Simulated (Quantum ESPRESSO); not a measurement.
# Grüneisen parameters and expansion of AlAs (F-43m), part 3 of 9

Wanted: mode Grüneisen parameters of AlAs and a free-energy fit over volumes.

Measurements to reproduce:
- heat capacity C_P per formula unit 45.8 J/mol/K and bulk modulus 77 GPa near room temperature (given in “High-Throughput Prediction of Finite-Temperature Properties using the Quasi-Harmonic Approximation”, 2016, arXiv:1603.06924)

Quantum ESPRESSO 7.5; DFT LDA, scalar-relativistic, plane waves, GBRV ultrasoft pseudopotentials.

So far. Step 2 (Probe on a coarse mesh): The start is under -0.95 GPa at this level and looks like an insulator or semiconductor on this mesh. Step 3 (Relaxation): After the last step pw.x solved the final cell once more on a basis chosen for it, which moves the energy without moving the atoms.

## Step 4: Self-consistent run

A tight ground state at this cell gives the energy of this member; its pressure is the stress at this cutoff, which can carry an offset from the finite basis.

scf.in reads:

```
&control
   calculation = 'scf'
   prefix = 'x'
   outdir = './tmp'
   pseudo_dir = './pseudo'
   tprnfor = .true.
   tstress = .true.
/
&system
   ibrav = 0
   nat = 2
   ntyp = 2
   ecutwfc = 40.0
   ecutrho = 240.0
   occupations = 'fixed'
   nbnd = 6
/
&electrons
   conv_thr = 1.0d-12
   mixing_beta = 0.7
   electron_maxstep = 100
/
ATOMIC_SPECIES
 Al     26.9815  Al.upf
 As     74.9216  As.upf
CELL_PARAMETERS angstrom
     0.000000000    2.817978071    2.817978071
     2.817978071    0.000000000    2.817978071
     2.817978071    2.817978071    0.000000000
ATOMIC_POSITIONS crystal
 Al     0.000000000   0.000000000   0.000000000
 As     0.250000000   0.250000000   0.250000000
K_POINTS automatic
 8 8 8 0 0 0
```

Launch:

```
OMP_NUM_THREADS=1 mpirun -n 8 pw.x -nk 8 -in scf.in > scf.out
```

What it wrote:

```text
[banner, memory and clock lines left out]
Program PWSCF v.7.5

     Message from routine setup:
     using ibrav=0 with symmetry is DISCOURAGED, use correct ibrav instead

     G-vector sticks info

     bravais-lattice index     =            0
     lattice parameter (alat)  =       7.5310  a.u.
     unit-cell volume          =     302.0226 (a.u.)^3
     number of atoms/cell      =            2
     number of atomic types    =            2
     number of electrons       =         8.00
     number of Kohn-Sham states=            6
     kinetic-energy cutoff     =      40.0000  Ry
     charge density cutoff     =     240.0000  Ry
     scf convergence threshold =      1.0E-12
     mixing beta               =       0.7000
     number of iterations used =            8  plain     mixing
     Exchange-correlation= SLA  PZ   NOGX NOGC
                           (   1   1   0   0   0   0   0)

     celldm(1)=   7.530980  celldm(2)=   0.000000  celldm(3)=   0.000000
     celldm(4)=   0.000000  celldm(5)=   0.000000  celldm(6)=   0.000000

     crystal axes: (cart. coord. in units of alat)
               a(1) = (   0.000000   0.707107   0.707107 )
               a(2) = (   0.707107   0.000000   0.707107 )
               a(3) = (   0.707107   0.707107   0.000000 )

     reciprocal axes: (cart. coord. in units 2 pi/alat)
               b(1) = ( -0.707107  0.707107  0.707107 )
               b(2) = (  0.707107 -0.707107  0.707107 )
               b(3) = (  0.707107  0.707107 -0.707107 )

     PseudoPot. # 1 for Al read from file:
     ./pseudo/Al.upf
     Pseudo is Ultrasoft + core correction, Zval =  3.0
     Using radial grid of  893 points,  3 beta functions with:
                l(1) =   0
                l(2) =   1
                l(3) =   2
     Q(r) pseudized with  8 coefficients,  rinner =    0.900   0.900   0.900
                                                       0.900   0.900

     PseudoPot. # 2 for As read from file:
     ./pseudo/As.upf
     Pseudo is Ultrasoft + core correction, Zval =  5.0
     Using radial grid of  875 points,  6 beta functions with:
                l(1) =   0
                l(2) =   0
                l(3) =   1
                l(4) =   1
                l(5) =   2
                l(6) =   2
     Q(r) pseudized with  8 coefficients,  rinner =    1.300   1.300   1.300
                                                       1.300   1.300

     atomic species   valence    mass     pseudopotential
     Al                3.00    26.98150     Al( 1.00)
     As                5.00    74.92160     As( 1.00)

     24 Sym. Ops. (no inversion) found

   Cartesian axes

     site n.     atom                  positions (alat units)
         1        Al     tau(   1) = (   0.0000000   0.0000000   0.0000000  )
         2        As     tau(   2) = (   0.3535534   0.3535534   0.3535534  )

     number of k points=    29
                       cart. coord. in units 2pi/alat
        k(    1) = (   0.0000000   0.0000000   0.0000000), wk =   0.0039062
        k(    2) = (   0.0883883   0.0883883  -0.0883883), wk =   0.0312500
        k(    3) = (   0.1767767   0.1767767  -0.1767767), wk =   0.0312500
        k(    4) = (   0.2651650   0.2651650  -0.2651650), wk =   0.0312500
        k(    5) = (  -0.3535534  -0.3535534   0.3535534), wk =   0.0156250
        k(    6) = (   0.1767767   0.0000000   0.0000000), wk =   0.0234375
        k(    7) = (   0.2651650   0.0883883  -0.0883883), wk =   0.0937500
        k(    8) = (   0.3535534   0.1767767  -0.1767767), wk =   0.0937500
        k(    9) = (  -0.2651650  -0.4419417   0.4419417), wk =   0.0937500
        k(   10) = (  -0.1767767  -0.3535534   0.3535534), wk =   0.0937500
        k(   11) = (  -0.0883883  -0.2651650   0.2651650), wk =   0.0937500
        k(   12) = (   0.0000000  -0.1767767   0.1767767), wk =   0.0468750
        k(   13) = (   0.3535534   0.0000000   0.0000000), wk =   0.0234375
        k(   14) = (   0.4419417   0.0883883  -0.0883883), wk =   0.0937500
        k(   15) = (  -0.1767767  -0.5303301   0.5303301), wk =   0.0937500
        k(   16) = (  -0.0883883  -0.4419417   0.4419417), wk =   0.0937500
[...]
k(   22) = (   0.3535534   0.1767767   0.0000000), wk =   0.0937500
        k(   23) = (  -0.2651650  -0.4419417   0.6187184), wk =   0.1875000
        k(   24) = (  -0.1767767  -0.3535534   0.5303301), wk =   0.0937500
        k(   25) = (  -0.1767767  -0.5303301   0.7071068), wk =   0.0937500
        k(   26) = (  -0.0883883  -0.4419417   0.6187184), wk =   0.1875000
        k(   27) = (   0.0000000  -0.3535534   0.5303301), wk =   0.0937500
        k(   28) = (  -0.7071068   0.1767767  -0.0000000), wk =   0.0468750
        k(   29) = (  -0.7071068   0.3535534   0.0000000), wk =   0.0234375

     Dense  grid:    18907 G-vectors     FFT dimensions: (  40,  40,  40)

     Smooth grid:    10369 G-vectors     FFT dimensions: (  32,  32,  32)

     Initial potential from superposition of free atoms

     starting charge       7.9976, renormalised to       8.0000
     Starting wfcs are    8 randomized atomic wfcs

     per-process dynamical memory:    19.2 Mb

     Self-consistent Calculation

     iteration #  1     ecut=    40.00 Ry     beta= 0.70
     Davidson diagonalization with overlap
     ethr =  1.00E-02,  avg # of iterations =  3.0

     Threshold (ethr) on eigenvalues was too large:
     Diagonalizing with lowered threshold

     Davidson diagonalization with overlap
     ethr =  8.38E-04,  avg # of iterations =  1.1

     total energy              =     -46.50472582 Ry
     estimated scf accuracy    <       0.06814272 Ry

     iteration #  2     ecut=    40.00 Ry     beta= 0.70
     Davidson diagonalization with overlap
     ethr =  8.52E-04,  avg # of iterations =  2.0

     total energy              =     -46.51669736 Ry
     estimated scf accuracy    <       0.00836418 Ry

     iteration #  3     ecut=    40.00 Ry     beta= 0.70
     Davidson diagonalization with overlap
     ethr =  1.05E-04,  avg # of iterations =  2.5

     total energy              =     -46.51826935 Ry
     estimated scf accuracy    <       0.00028047 Ry

     iteration #  4     ecut=    40.00 Ry     beta= 0.70
     Davidson diagonalization with overlap
     ethr =  3.51E-06,  avg # of iterations =  5.2

     total energy              =     -46.51828336 Ry
     estimated scf accuracy    <       0.00001967 Ry

     iteration #  5     ecut=    40.00 Ry     beta= 0.70
     Davidson diagonalization with overlap
     ethr =  2.46E-07,  avg # of iterations =  3.3

     total energy              =     -46.51829131 Ry
     estimated scf accuracy    <       0.00000073 Ry

     iteration #  6     ecut=    40.00 Ry     beta= 0.70
     Davidson diagonalization with overlap
     ethr =  9.09E-09,  avg # of iterations =  5.3

     total energy              =     -46.51829277 Ry
     estimated scf accuracy    <       0.00000004 Ry

     iteration #  7     ecut=    40.00 Ry     beta= 0.70
     Davidson diagonalization with overlap
     ethr =  5.16E-10,  avg # of iterations =  4.0

     total energy              =     -46.51829280 Ry
     estimated scf accuracy    <          1.9E-09 Ry

     iteration #  8     ecut=    40.00 Ry     beta= 0.70
     Davidson diagonalization with overlap
     ethr =  2.41E-11,  avg # of iterations =  4.0

     total energy              =     -46.51829280 Ry
     estimated scf accuracy    <          4.4E-11 Ry

     iteration #  9     ecut=    40.00 Ry     beta= 0.70
     Davidson diagonalization with overlap
     ethr =  5.47E-13,  avg # of iterations =  5.5

     total energy              =     -46.51829280 Ry
     estimated scf accuracy    <          4.8E-12 Ry

     iteration # 10     ecut=    40.00 Ry     beta= 0.70
     Davidson diagonalization with overlap
     ethr =  1.00E-13,  avg # of iterations =  3.1

     End of self-consistent calculation

          k = 0.0000 0.0000 0.0000 (  1243 PWs)   bands (ev):

    -7.2590   4.7539   4.7539   4.7539   6.6835   9.0076

          k = 0.0884 0.0884-0.0884 (  1297 PWs)   bands (ev):

    -7.1039   3.2829   4.5881   4.5881   7.4550   9.2950

          k = 0.1768 0.1768-0.1768 (  1305 PWs)   bands (ev):

    -6.6728   1.2934   4.2628   4.2628   7.2717   9.6384

          k = 0.2652 0.2652-0.2652 (  1293 PWs)   bands (ev):

    -6.1136  -0.2796   4.0045   4.0045   6.9215   9.5167

          k =-0.3536-0.3536 0.3536 (  1308 PWs)   bands (ev):

    -5.8135  -0.9269   3.9108   3.9108   6.7901   9.3965

          k = 0.1768 0.0000 0.0000 (  1299 PWs)   bands (ev):

    -7.0518   3.3310   4.2399   4.2399   8.1417   8.3341

          k = 0.2652 0.0884-0.0884 (  1308 PWs)   bands (ev):

    -6.7103   1.8109   3.8457   3.8805   8.0267   8.8355

          k = 0.3536 0.1768-0.1768 (  1292 PWs)   bands (ev):

    -6.1795   0.2140   3.3933   3.6200   7.7342   9.2526

          k =-0.2652-0.4419 0.4419 (  1292 PWs)   bands (ev):

    -5.7522  -0.7365   3.0064   3.6326   7.5944   9.1641

          k =-0.1768-0.3536 0.3536 (  1285 PWs)   bands (ev):

    -5.8565  -0.5207   2.8626   3.8713   7.7011   9.3095

          k =-0.0884-0.2652 0.2652 (  1299 PWs)   bands (ev):

    -6.3691   0.7055   3.0388   4.2528   8.0059   9.7680

          k = 0.0000-0.1768 0.1768 (  1303 PWs)   bands (ev):

    -6.8553   2.2474   3.6635   4.5861   8.1252   9.1491

          k = 0.3536 0.0000 0.0000 (  1299 PWs)   bands (ev):

    -6.4707   1.4789   3.3768   3.3768   7.2416   8.4455

          k = 0.4419 0.0884-0.0884 (  1291 PWs)   bands (ev):

    -6.0229   0.4479   2.7381   3.1006   7.1733   8.4413

          k =-0.1768-0.5303 0.5303 (  1287 PWs)   bands (ev):

    -5.5803  -0.3817   1.9497   3.1001   7.2146   9.8668

          k =-0.0884-0.4419 0.4419 (  1287 PWs)   bands (ev):

    -5.5160  -0.4616   1.5234   3.3723   7.5134  10.5830

          k = 0.0000-0.3536 0.3536 (  1304 PWs)   bands (ev):

[...]
k = 0.5303-0.0000 0.0000 (  1282 PWs)   bands (ev):

[...]
k =-0.0884-0.6187 0.6187 (  1291 PWs)   bands (ev):

[...]
k = 0.0000-0.5303 0.5303 (  1288 PWs)   bands (ev):

[...]
k =-0.7071 0.0000 0.0000 (  1298 PWs)   bands (ev):

[...]
k = 0.3536 0.1768 0.0000 (  1297 PWs)   bands (ev):

[...]
k =-0.2652-0.4419 0.6187 (  1290 PWs)   bands (ev):

[...]
k =-0.1768-0.3536 0.5303 (  1286 PWs)   bands (ev):

[...]
k =-0.1768-0.5303 0.7071 (  1289 PWs)   bands (ev):

    -5.6125  -0.1418   2.1295   2.6588   7.4715   8.3866

          k =-0.0884-0.4419 0.6187 (  1286 PWs)   bands (ev):

    -5.3318  -0.4357   1.4605   2.4894   7.8852   9.8090

          k = 0.0000-0.3536 0.5303 (  1286 PWs)   bands (ev):

    -5.4315  -0.3149   1.3116   2.8144   8.3508   9.9761

          k =-0.7071 0.1768-0.0000 (  1290 PWs)   bands (ev):

    -5.2389  -0.6121   1.9893   2.1428   7.1557   8.0680

          k =-0.7071 0.3536 0.0000 (  1256 PWs)   bands (ev):

    -5.2218  -0.4116   1.4886   1.8451   9.0189  10.3981

     highest occupied, lowest unoccupied level (ev):     4.7539    6.0638

!    total energy              =     -46.51829280 Ry
     estimated scf accuracy    <          4.4E-14 Ry

     The total energy is the sum of the following terms:
     one-electron contribution =       4.14207968 Ry
     hartree contribution      =       1.62362073 Ry
     xc contribution           =     -35.38855636 Ry
     ewald contribution        =     -16.89543685 Ry

     convergence has been achieved in  10 iterations

     Forces acting on atoms (cartesian axes, Ry/au):

     atom    1 type  1   force =     0.00000000    0.00000000    0.00000000
     atom    2 type  2   force =     0.00000000    0.00000000    0.00000000

     Total force =     0.000000     Total SCF correction =     0.000000

     Computing stress (Cartesian axis) and pressure

          total   stress  (Ry/bohr**3)                   (kbar)     P=       -0.01
  -0.00000008   0.00000000   0.00000000           -0.01        0.00        0.00
   0.00000000  -0.00000008  -0.00000000            0.00       -0.01       -0.00
   0.00000000  -0.00000000  -0.00000008            0.00       -0.00       -0.01

     XML data file, charge density, pseudopotentials, collected wavefunctions
```

Wall time 1.8 s (8 MPI ranks of Arm Neoverse V1, shared host).

On a basis chosen for the relaxed cell the pressure is -0.001 GPa, small enough for phonons.

[end of part 3 of 9]

[Logs are printed without paths, hosts, clocks, repeated set-up lines and the standing remarks that a program may print on its own settings, such as how far it seeks lower states.]

[Hosts, paths, dates, database ids (printed as entryN), source tags and the programs' standing remarks are cut or masked in the printed files.]

[A step with changed settings may run another functional than the one named; its input shows which.]

[Of the runs on displaced cells, only some may be shown.]
